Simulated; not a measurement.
Records of electronic-structure calculations.

## Molecular dynamics of amorphous Si (76 atoms)

The cell holds 76 atoms: 76 Si. Cell: a = 11.521 Å, b = 11.521 Å, c = 11.521 Å, α = 90.0°, β = 90.0°, γ = 90.0°. 76 atoms (76 Si) placed at random at 2.32 g/cm^3, melted at 3500 K for 10 ps at fixed volume with the Tersoff potential (Tersoff, Phys. Rev. B 39, 5566 (1989)). Quenched from 3100 K to 500 K at 10 K/ps and fixed volume, annealed at 900 K for 50 ps, held 5 ps.

* method: Kohn-Sham DFT, PBE, PAW (set soft_2), plane waves
* program: unnamed code
* settings of one run: cutoff 420 eV, 1×1×1 k-mesh, Fermi-Dirac occupations, smearing width 0.05 eV
* cost: 2 runs, 17 min in all on 4 threads of Intel Xeon Platinum 8259CL at 2.50GHz (Skylake/Cascade Lake), shared host (the runs of this entry)
* notes: One k-point samples the zone, so gaps and level spacings can miss the band edges. The run spans 0.39 ps, too short for its means to be equilibrium values. The pressure of a single frame lacks the kinetic term, about 0.40 GPa here. Sampling is at Γ alone, for a cell whose shortest periodic width is 12 Å, which is coarse for a cell with partly filled levels.
* mean temperature, second half: 583.9 K
* temperature swing, second half: 57.27 K
* free energy per atom: -635.4535 eV/atom
* pressure: -0.3855 GPa
* r.m.s. force component: 0.6654 eV/Å
* wall time of the 2 DFT runs: 17 min

Over the second half of 392 fs the temperature averages 584 K with swings of 57 K r.m.s. The count of bonds goes from 160 in the first frame to 162 in the last, by one set of cutoffs: 8 pairs passed out of them and 10 came within.

[Hosts, paths, dates, database ids (printed as entryN), source tags and the programs' standing remarks are cut or masked in the printed files.]
